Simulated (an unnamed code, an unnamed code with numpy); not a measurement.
# ZnGaAsSe: doping and the phonons, part 2 of 4

Wanted: phonon shifts of ZnGaAsSe against carrier density. The cell was relaxed beforehand at this level; its volume lies 7.6 % under that of the starting entry.

unnamed code; DFT PBEsol+D3(BJ), scalar-relativistic, plane waves, PAW.

So far. Step 2 (Tight relaxation): Little changed from the start: no atom moved by 0.005 Å and no cell edge by 0.1 %. The relaxed cell has a = 3.949, c = 19.430 Å (conventional setting).

### Step 6. Self-consistent run, charge 0 e/cell

File input.yaml:

```yaml
crystal:
  lattice:
    - [1.9746629996, 1.1400723769, 6.4767236466]
    - [-1.9746629996, 1.1400723769, 6.4767236466]
    - [0.0, -2.2801442662, 6.4767237325]
  atoms:
    - { symbol: Zn, position: [0.9981185474, 0.9981185474, 0.9981185474] }
    - { symbol: Ga, position: [0.5014649278, 0.5014649278, 0.5014649278] }
    - { symbol: As, position: [0.8747969015, 0.8747969015, 0.8747969015] }
    - { symbol: Se, position: [0.3756186233, 0.3756186233, 0.3756186233] }
kpoints:
  mp_grid: { grid: [12, 12, 12] }
hamiltonian:
  xc: pbesol
  dispersion: d3bj
scf:
  occupations: { method: fermi_dirac, width: 0.026 }
  n_extra_bands: 10
output:
  forces: true
  stress: true
  eigenvalues: true
  populations: true
```

Run with:

```console
$ dft run input.yaml --threads 4 --pin off --max-ram 8192MiB --backend cpu --events-out ev --progress --plain --runs-dir out
```

Numbers of over 12 decimals in the logs are rounded to 6 here.

Output:

```text
[...]
Crystal: 4 atoms, lattice volume = 87.485 Å³
Basis set: ecut = 420 eV, 1731 PW (Γ), FFT grids on a1−a3, a2−a3, a3, exchange–correlation on 54×54×96 points (8 copies of the dense FFT grid, shifted against one another)
Bands: 38, of which v1, the nominal top of the filled ones, is band 28 counted from 1 (27 counted from 0)
Symmetry: 6 space group operations
[...]
k-point 2: bands = [... 24 lower, 5.8093, 6.3512, 7.3759, 7.3872, 10.4209, 10.8095, 12.0314, 13.0367, ... 6 higher]
  k-point 188: bands = [... 24 lower, 6.8386, 6.8386, 7.6254, 7.6254, 9.6300, 10.3937, 12.7651, 12.7651, ... 6 higher]
--- Löwdin populations: 4 sites ---
  site symbol       q [e]
     0     Zn     10.7642
     1     Ga     12.9303
     2     As     15.3296
     3     Se     16.7164
  spilling = 0.004633 (of n_electrons = 56.000000)
[key lines of the parts left out:]
SCF converged after 8 iterations
Free energy (F): -17264.423613 eV
Fermi energy:    8.436997 eV
P = ⅓ Tr σ = -0.0012 GPa (-0.012 kbar)
```

Wall time 20 s (4 threads of Arm Neoverse V2, shared host); peak memory 0.83 GiB; 81 s of CPU time.

At this level the gap is 0.91 eV on the k-mesh of the self-consistent run, which can miss the band edges.

### Step 7. Ground state, charge 0.08 e/cell

Changes to input.yaml since step 6:

```diff
@@ -10,2 +10,3 @@
     - { symbol: Se, position: [0.3756186233, 0.3756186233, 0.3756186233] }
+total_charge: 0.08
 kpoints:
```

Output:

```text
[...]
Crystal: 4 atoms, lattice volume = 87.485 Å³
Basis set: ecut = 420 eV, 1731 PW (Γ), FFT grids on a1−a3, a2−a3, a3, exchange–correlation on 54×54×96 points (8 copies of the dense FFT grid, shifted against one another)
Bands: 38, of which v1, the nominal top of the filled ones, is band 28 counted from 1 (27 counted from 0)
Symmetry: 6 space group operations
[...]
k-point 2: bands = [... 24 lower, 5.7957, 6.3629, 7.3420, 7.3792, 10.4145, 10.8084, 12.0398, 13.0441, ... 6 higher]
  k-point 188: bands = [... 24 lower, 6.8622, 6.8622, 7.5764, 7.5764, 9.6069, 10.4209, 12.7413, 12.7413, ... 6 higher]
--- Löwdin populations: 4 sites ---
  site symbol       q [e]
     0     Zn     10.7594
     1     Ga     12.9142
     2     As     15.2953
     3     Se     16.6944
  spilling = 0.004590 (of n_electrons = 55.920000)
[key lines of the parts left out:]
SCF converged after 11 iterations
Free energy (F): -17265.047085 eV
Fermi energy:    7.669847 eV
P = ⅓ Tr σ = -0.0207 GPa (-0.207 kbar)
```

The job ended after 24 s (4 threads; peak memory 0.83 GiB).

### Step 8. Self-consistent run, charge 0.24 e/cell

Changes to input.yaml since step 7:

```diff
@@ -10,3 +10,3 @@
     - { symbol: Se, position: [0.3756186233, 0.3756186233, 0.3756186233] }
-total_charge: 0.08
+total_charge: 0.24
 kpoints:
```

Output:

```text
[...]
Crystal: 4 atoms, lattice volume = 87.485 Å³
Basis set: ecut = 420 eV, 1731 PW (Γ), FFT grids on a1−a3, a2−a3, a3, exchange–correlation on 54×54×96 points (8 copies of the dense FFT grid, shifted against one another)
Bands: 38, of which v1, the nominal top of the filled ones, is band 28 counted from 1 (27 counted from 0)
Symmetry: 6 space group operations
[...]
k-point 2: bands = [... 24 lower, 5.7818, 6.3721, 7.2961, 7.3583, 10.3998, 10.8165, 12.0570, 13.0594, ... 6 higher]
  k-point 188: bands = [... 24 lower, 6.8884, 6.8884, 7.5069, 7.5069, 9.5760, 10.4664, 12.7153, 12.7153, ... 6 higher]
--- Löwdin populations: 4 sites ---
  site symbol       q [e]
     0     Zn     10.7497
     1     Ga     12.8833
     2     As     15.2299
     3     Se     16.6467
  spilling = 0.004491 (of n_electrons = 55.760000)
[key lines of the parts left out:]
SCF converged after 8 iterations
Free energy (F): -17266.250765 eV
Fermi energy:    7.400101 eV
P = ⅓ Tr σ = 0.0181 GPa (0.181 kbar)
```

The job ended after 21 s (4 threads; peak memory 0.84 GiB).

### Step 9. Ground state, charge 0.6 e/cell

Changes to input.yaml since step 8:

```diff
@@ -10,3 +10,3 @@
     - { symbol: Se, position: [0.3756186233, 0.3756186233, 0.3756186233] }
-total_charge: 0.24
+total_charge: 0.6
 kpoints:
```

Output:

```text
[...]
Crystal: 4 atoms, lattice volume = 87.485 Å³
Basis set: ecut = 420 eV, 1731 PW (Γ), FFT grids on a1−a3, a2−a3, a3, exchange–correlation on 54×54×96 points (8 copies of the dense FFT grid, shifted against one another)
Bands: 38, of which v1, the nominal top of the filled ones, is band 28 counted from 1 (27 counted from 0)
Symmetry: 6 space group operations
[...]
k-point 2: bands = [... 24 lower, 5.7645, 6.3640, 7.2270, 7.3112, 10.3693, 10.8457, 12.0965, 13.0963, ... 6 higher]
  k-point 188: bands = [... 24 lower, 6.9016, 6.9016, 7.4026, 7.4026, 9.5376, 10.5445, 12.6964, 12.6964, ... 6 higher]
--- Löwdin populations: 4 sites ---
  site symbol       q [e]
     0     Zn     10.7282
     1     Ga     12.8152
     2     As     15.0917
     3     Se     16.5293
  spilling = 0.004251 (of n_electrons = 55.400000)
[key lines of the parts left out:]
SCF converged after 9 iterations
Free energy (F): -17268.845413 eV
Fermi energy:    7.019291 eV
P = ⅓ Tr σ = 0.3476 GPa (3.476 kbar)
```

Elapsed: 21 s, on 4 threads; peak memory 0.83 GiB; 83 s of CPU time.

### Step 10. The series

This step: DFT PBEsol+D3(BJ), scalar-relativistic, plane waves, PAW (unnamed code with numpy post-processing).

At the cell of the ground state; adiabatic phonons, no LO-TO term. Series, by row:

```csv
cell charge x on a uniform background (positive: holes) (e/cell),carriers (cm^-3),pressure change (GPa),gap between the band sets (eV),Fermi level - valence top (eV),largest force component (eV/Å),highest Γ mode (cm⁻¹),lowest optical Γ mode (cm⁻¹),lowest mode off Γ (cm⁻¹)
-0.6,6.86e21,1.682,0.8217,2.167,0.2979,-,-,-
-0.24,2.74e21,0.779,0.8711,1.978,0.1441,-,-,-
-0.08,9.14e20,0.408,0.8963,1.712,0.0583,-,-,-
0,0,0,0.9102,-,3.00e-4,-,-,-
0.08,9.14e20,-0.02,0.9368,-0.256,0.1055,-,-,-
0.24,2.74e21,0.019,0.9723,-0.4732,0.227,-,-,-
0.6,6.86e21,0.349,1.029,-0.7702,0.395,-,-,-
```

### Step 11. Phonons, charge -0.6 e/cell

A run of this session that gave no result, listed at the end.

This step: DFT PBEsol+D3(BJ), scalar-relativistic, plane waves, PAW (unnamed code).

Changes to input.yaml since step 9:

```diff
@@ -10,3 +10,3 @@
     - { symbol: Se, position: [0.3756186233, 0.3756186233, 0.3756186233] }
-total_charge: 0.6
+total_charge: -0.6
 kpoints:
@@ -20,5 +20,4 @@
 output:
-  forces: true
-  stress: true
   eigenvalues: true
-  populations: true
+phonons:
+  method: dfpt
```

Output:

```text
scf.n_extra_bands = 10 over 29 filled bands (N_el = 56.6): the run solves 39 bands
Engine: dft, aarch64-unknown-linux-gnu
Pseudopotentials: kind: paw
Pseudopotential: Zn, paw, valence charge 12, recommended cutoff 420 eV (normal), Zn.paw
Pseudopotential: Ga, paw, valence charge 13, recommended cutoff 420 eV (normal), Ga.paw
Pseudopotential: As, paw, valence charge 15, recommended cutoff 420 eV (normal), As.paw
Pseudopotential: Se, paw, valence charge 16, recommended cutoff 420 eV (normal), Se.paw
Functional definition: PBEsol
  exchange = pbesol_x
  correlation = pbesol_c
Crystal: 4 atoms, lattice volume = 87.485 Å³
Basis set: ecut = 420 eV, 1731 PW (Γ), exchange–correlation on 96×96×96 points (8 copies of the dense FFT grid, shifted against one another)
Bands: 39, of which v1, the nominal top of the filled ones, is band 28 counted from 1 (27 counted from 0)
Symmetry: 6 space group operations
k-points: 476 of 1728 (irreducible under 2 space group operations, time reversal used)
Non-local potential: Zn, projectors of the file, l = 0: 2, l = 1: 2, l = 2: 3, l = 3: 1
Non-local potential: Ga, projectors of the file, l = 0: 2, l = 1: 2, l = 2: 3, l = 3: 1
Non-local potential: As, projectors of the file, l = 0: 2, l = 1: 2, l = 2: 3, l = 3: 1
Non-local potential: Se, projectors of the file, l = 0: 2, l = 1: 2, l = 2: 3, l = 3: 1
PAW form: soft (Blöchl's): semilocal exchange-correlation on the pseudo side does not see the compensation charge
PAW frozen core: Zn, regenerated for the run's functional, and the local potential with it (the file was generated under x = pbe(κ = 0.804, μ = 0.219515), c = pbe(β = 0.066725))
PAW frozen core: Ga, regenerated for the run's functional, and the local potential with it (the file was generated under x = pbe(κ = 0.804, μ = 0.219515), c = pbe(β = 0.066725))
PAW frozen core: As, regenerated for the run's functional, and the local potential with it (the file was generated under x = pbe(κ = 0.804, μ = 0.219515), c = pbe(β = 0.066725))
PAW frozen core: Se, regenerated for the run's functional, and the local potential with it (the file was generated under x = pbe(κ = 0.804, μ = 0.219515), c = pbe(β = 0.066725))
PAW one-centre angular grid: Zn, 590 points (default); XC on 64 Gauss nodes
PAW one-centre angular grid: Ga, 590 points (default); XC on 64 Gauss nodes
PAW one-centre angular grid: As, 590 points (default); XC on 64 Gauss nodes
PAW one-centre angular grid: Se, 590 points (default); XC on 64 Gauss nodes
Initial density: superposition of atomic densities (neutral atoms scaled as one to the charged cell's electrons: chi_scale 0, normalization atom), corrected by the library's trained network
Initial wavefunctions: pseudopotential atomic-orbital guess
Functional: x = pbesol(κ = 0.804, μ = 0.123457), c = pbesol(β = 0.046)
SCF iter   1: F=—  HF=-17259.230152 eV  |F-HF|=—  |Δ(HF+E_count)|=         —  Δρ=5.35e-2  dr2=1.83e0  ethr=1.77e-3  ⟨swp⟩=6.1  Hψ=81992  notcnv=0  defer=56
preconditioner: auto → LDOS  [metal: Δε(μ)=0.009 eV  Ē_g=14.023 eV  σ=0.026 eV  W_gap=0.09  n_scr=28 (ndim 8)  ℏωp=24.0 eV  f_vac=0.089  D(μ)=1.92/eV (n_scr^D=16)  β→1.0]
SCF iter   2: F=—  HF=-17259.263395 eV  |F-HF|=—  |Δ(HF+E_count)|=   3.32e-2  Δρ=5.56e-2  dr2=1.41e0  ethr=1.77e-3  ⟨swp⟩=3.8  Hψ=50593  notcnv=0  defer=1535
SCF iter   3: F=—  HF=-17258.468985 eV  |F-HF|=—  |Δ(HF+E_count)|=   7.94e-1  Δρ=3.87e-3  dr2=1.96e-2  ethr=1.77e-3  ⟨swp⟩=2.3  Hψ=34817  notcnv=0  defer=1531
SCF iter   4: F=—  HF=-17258.466371 eV  |F-HF|=—  |Δ(HF+E_count)|=   2.61e-3  Δρ=3.09e-3  dr2=6.60e-3  ethr=3.46e-5  ⟨swp⟩=2.8  Hψ=38173  notcnv=0  defer=1537
SCF iter   5: F=—  HF=-17258.468930 eV  |F-HF|=—  |Δ(HF+E_count)|=   2.56e-3  Δρ=2.33e-3  dr2=3.21e-3  ethr=1.17e-5  ⟨swp⟩=2.0  Hψ=31440  notcnv=0  defer=1537
SCF iter   6: F=—  HF=-17258.466731 eV  |F-HF|=—  |Δ(HF+E_count)|=   2.20e-3  Δρ=3.56e-4  dr2=1.10e-4  ethr=5.68e-6  ⟨swp⟩=2.0  Hψ=29292  notcnv=0  defer=1537
SCF iter   7: F=—  HF=-17258.466737 eV  |F-HF|=—  |Δ(HF+E_count)|=   6.45e-6  Δρ=1.40e-4  dr2=2.15e-5  ethr=1.95e-7  ⟨swp⟩=2.0  Hψ=26865  notcnv=0  defer=1537
SCF iter   8: F=—  HF=-17258.466744 eV  |F-HF|=—  |Δ(HF+E_count)|=   6.58e-6  Δρ=2.43e-5  dr2=6.23e-7  ethr=3.80e-8  ⟨swp⟩=2.0  Hψ=28165  notcnv=0  defer=1537
SCF iter   9: F=—  HF=-17258.466753 eV  |F-HF|=—  |Δ(HF+E_count)|=   8.76e-6  Δρ=1.03e-5  dr2=1.12e-7  ethr=1.10e-9  ⟨swp⟩=2.0  Hψ=30542  notcnv=0  defer=1537
SCF iter  10: F=—  HF=-17258.466753 eV  |F-HF|=—  |Δ(HF+E_count)|=   5.14e-9  Δρ=2.18e-6  dr2=4.99e-9  ethr=1.99e-10  ⟨swp⟩=2.0  Hψ=30540  notcnv=0  defer=1537
SCF iter  11: F=—  HF=-17258.466753 eV  |F-HF|=—  |Δ(HF+E_count)|=   2.64e-9  Δρ=5.43e-7  dr2=2.81e-10  ethr=8.81e-12  ⟨swp⟩=2.0  Hψ=30540  notcnv=0  defer=1537
SCF iter  12: F=—  HF=-17258.466753 eV  |F-HF|=—  |Δ(HF+E_count)|=  2.15e-10  Δρ=3.92e-7  dr2=8.56e-11  ethr=1.00e-12  ⟨swp⟩=2.6  Hψ=28234  notcnv=0  defer=1537
SCF iter  13: F=—  HF=-17258.466753 eV  |F-HF|=—  |Δ(HF+E_count)|=  2.18e-11  Δρ=1.79e-7  dr2=1.84e-11  ethr=1.00e-12  ⟨swp⟩=2.0  Hψ=19508  notcnv=0  defer=1537
SCF iter  14: F=-17258.466753 eV  HF=-17258.466753 eV  |F-HF|=3.64e-12  |Δ(HF+E_count)|=    0.00e0  Δρ=3.96e-8  dr2=1.32e-12  ethr=1.00e-12  ⟨swp⟩=10.5  Hψ=97368  notcnv=0
SCF 1 converged in 14 iterations: F = -17258.466753 eV  dr2 = 1.32e-12
[...]
DFPT response loops at Γ: preconditioner auto → Kerker (q_TF=auto, 2.537 Å⁻¹) (partly filled bands, converged f_vac=0.034); β = 1.00, the filter's whole step (`scf.mixing.beta` (0.50) is not read by the response loops under this deck's `scf.mixing.preconditioner`; to damp them name `kerker` or `kerker_dos`, under which they read `scf.mixing.beta`, and type it under 1.00, their step now; both keys bind the ground state too); Broyden in place of MSR1
```

Run time: 6.9 min. Hardware: 4 threads; peak memory 5 GiB.

The run was cut off at the time limit after its SCF cycle had converged; no result of it is taken.

The program's message: “Warning: RAYON”

### Step 12. Phonons, charge -0.24 e/cell

A run of this session that gave no result, listed at the end.

Changes to input.yaml since step 11:

```diff
@@ -10,3 +10,3 @@
     - { symbol: Se, position: [0.3756186233, 0.3756186233, 0.3756186233] }
-total_charge: -0.6
+total_charge: -0.24
 kpoints:
```

Output:

```text
scf.n_extra_bands = 10 over 29 filled bands (N_el = 56.2): the run solves 39 bands
Engine: dft, aarch64-unknown-linux-gnu
Pseudopotentials: kind: paw
Pseudopotential: Zn, paw, valence charge 12, recommended cutoff 420 eV (normal), Zn.paw
Pseudopotential: Ga, paw, valence charge 13, recommended cutoff 420 eV (normal), Ga.paw
Pseudopotential: As, paw, valence charge 15, recommended cutoff 420 eV (normal), As.paw
Pseudopotential: Se, paw, valence charge 16, recommended cutoff 420 eV (normal), Se.paw
Functional definition: PBEsol
  exchange = pbesol_x
  correlation = pbesol_c
Crystal: 4 atoms, lattice volume = 87.485 Å³
Basis set: ecut = 420 eV, 1731 PW (Γ), exchange–correlation on 96×96×96 points (8 copies of the dense FFT grid, shifted against one another)
Bands: 39, of which v1, the nominal top of the filled ones, is band 28 counted from 1 (27 counted from 0)
Symmetry: 6 space group operations
k-points: 476 of 1728 (irreducible under 2 space group operations, time reversal used)
Non-local potential: Zn, projectors of the file, l = 0: 2, l = 1: 2, l = 2: 3, l = 3: 1
Non-local potential: Ga, projectors of the file, l = 0: 2, l = 1: 2, l = 2: 3, l = 3: 1
Non-local potential: As, projectors of the file, l = 0: 2, l = 1: 2, l = 2: 3, l = 3: 1
Non-local potential: Se, projectors of the file, l = 0: 2, l = 1: 2, l = 2: 3, l = 3: 1
PAW form: soft (Blöchl's): semilocal exchange-correlation on the pseudo side does not see the compensation charge
PAW frozen core: Zn, regenerated for the run's functional, and the local potential with it (the file was generated under x = pbe(κ = 0.804, μ = 0.219515), c = pbe(β = 0.066725))
PAW frozen core: Ga, regenerated for the run's functional, and the local potential with it (the file was generated under x = pbe(κ = 0.804, μ = 0.219515), c = pbe(β = 0.066725))
PAW frozen core: As, regenerated for the run's functional, and the local potential with it (the file was generated under x = pbe(κ = 0.804, μ = 0.219515), c = pbe(β = 0.066725))
PAW frozen core: Se, regenerated for the run's functional, and the local potential with it (the file was generated under x = pbe(κ = 0.804, μ = 0.219515), c = pbe(β = 0.066725))
PAW one-centre angular grid: Zn, 590 points (default); XC on 64 Gauss nodes
PAW one-centre angular grid: Ga, 590 points (default); XC on 64 Gauss nodes
PAW one-centre angular grid: As, 590 points (default); XC on 64 Gauss nodes
PAW one-centre angular grid: Se, 590 points (default); XC on 64 Gauss nodes
Initial density: superposition of atomic densities (neutral atoms scaled as one to the charged cell's electrons: chi_scale 0, normalization atom), corrected by the library's trained network
Initial wavefunctions: pseudopotential atomic-orbital guess
Functional: x = pbesol(κ = 0.804, μ = 0.123457), c = pbesol(β = 0.046)
SCF iter   1: F=—  HF=-17262.230593 eV  |F-HF|=—  |Δ(HF+E_count)|=         —  Δρ=2.28e-2  dr2=3.42e-1  ethr=1.77e-3  ⟨swp⟩=6.1  Hψ=82088  notcnv=0  defer=55
preconditioner: auto → LDOS  [metal: Δε(μ)=0.010 eV  Ē_g=14.640 eV  σ=0.026 eV  W_gap=0.10  n_scr=28 (ndim 8)  ℏωp=23.9 eV  f_vac=0.089  D(μ)=0.92/eV (n_scr^D=2)  β→1.0]
SCF iter   2: F=—  HF=-17262.251012 eV  |F-HF|=—  |Δ(HF+E_count)|=   2.04e-2  Δρ=2.54e-2  dr2=3.05e-1  ethr=6.08e-4  ⟨swp⟩=3.0  Hψ=37891  notcnv=0  defer=1699
SCF iter   3: F=—  HF=-17262.085403 eV  |F-HF|=—  |Δ(HF+E_count)|=   1.66e-1  Δρ=1.92e-3  dr2=2.66e-3  ethr=5.43e-4  ⟨swp⟩=2.0  Hψ=34248  notcnv=0  defer=1707
SCF iter   4: F=—  HF=-17262.085444 eV  |F-HF|=—  |Δ(HF+E_count)|=   4.06e-5  Δρ=1.20e-3  dr2=1.00e-3  ethr=4.73e-6  ⟨swp⟩=2.0  Hψ=36145  notcnv=0  defer=1707
SCF iter   5: F=—  HF=-17262.085585 eV  |F-HF|=—  |Δ(HF+E_count)|=   1.41e-4  Δρ=6.24e-4  dr2=2.30e-4  ethr=1.78e-6  ⟨swp⟩=2.0  Hψ=28795  notcnv=0  defer=1707
SCF iter   6: F=—  HF=-17262.085571 eV  |F-HF|=—  |Δ(HF+E_count)|=   1.32e-5  Δρ=1.36e-4  dr2=2.47e-5  ethr=4.08e-7  ⟨swp⟩=2.0  Hψ=25490  notcnv=0  defer=1707
SCF iter   7: F=—  HF=-17262.085574 eV  |F-HF|=—  |Δ(HF+E_count)|=   2.23e-6  Δρ=4.91e-5  dr2=3.05e-6  ethr=4.39e-8  ⟨swp⟩=2.0  Hψ=30270  notcnv=0  defer=1707
SCF iter   8: F=—  HF=-17262.085584 eV  |F-HF|=—  |Δ(HF+E_count)|=   1.03e-5  Δρ=1.41e-5  dr2=2.50e-7  ethr=5.42e-9  ⟨swp⟩=2.0  Hψ=22736  notcnv=0  defer=1707
SCF iter   9: F=—  HF=-17262.085584 eV  |F-HF|=—  |Δ(HF+E_count)|=   1.30e-8  Δρ=1.88e-6  dr2=4.07e-9  ethr=4.45e-10  ⟨swp⟩=2.0  Hψ=29495  notcnv=0  defer=1707
SCF iter  10: F=—  HF=-17262.085584 eV  |F-HF|=—  |Δ(HF+E_count)|=   2.47e-9  Δρ=5.71e-7  dr2=5.23e-10  ethr=7.23e-12  ⟨swp⟩=2.0  Hψ=30400  notcnv=0  defer=1707
SCF iter  11: F=—  HF=-17262.085584 eV  |F-HF|=—  |Δ(HF+E_count)|=  2.91e-11  Δρ=2.96e-7  dr2=9.67e-11  ethr=1.00e-12  ⟨swp⟩=2.0  Hψ=30269  notcnv=0  defer=1707
SCF iter  12: F=—  HF=-17262.085584 eV  |F-HF|=—  |Δ(HF+E_count)|=  5.46e-11  Δρ=2.25e-7  dr2=3.26e-11  ethr=1.00e-12  ⟨swp⟩=2.0  Hψ=19882  notcnv=0  defer=1707
SCF iter  13: F=-17262.085584 eV  HF=-17262.085584 eV  |F-HF|=0.00e0  |Δ(HF+E_count)|=  7.28e-12  Δρ=3.06e-8  dr2=9.59e-13  ethr=1.00e-12  ⟨swp⟩=9.7  Hψ=104902  notcnv=0
SCF 1 converged in 13 iterations: F = -17262.085584 eV  dr2 = 9.59e-13
[...]
DFPT response loops at Γ: preconditioner auto → Kerker (q_TF=auto, 2.535 Å⁻¹) (partly filled bands, converged f_vac=0.061); β = 1.00, the filter's whole step (`scf.mixing.beta` (0.50) is not read by the response loops under this deck's `scf.mixing.preconditioner`; to damp them name `kerker` or `kerker_dos`, under which they read `scf.mixing.beta`, and type it under 1.00, their step now; both keys bind the ground state too); Broyden in place of MSR1
```

Wall time 6.9 min (4 threads); peak memory 5 GiB.

The run was cut off at the time limit after its SCF cycle had converged; no result of it is taken.

The program's message: “Warning: RAYON”

(Part 2 of 4 ends here.)

[Launcher and loader lines and one remark on files are left out of these logs.]

[Logs are printed without paths, hosts, clocks, repeated set-up lines and the standing remarks that a program may print on its own settings, such as how far it seeks lower states.]

[Hosts, paths, dates, database ids (printed as entryN), source tags and the programs' standing remarks are cut or masked in the printed files.]
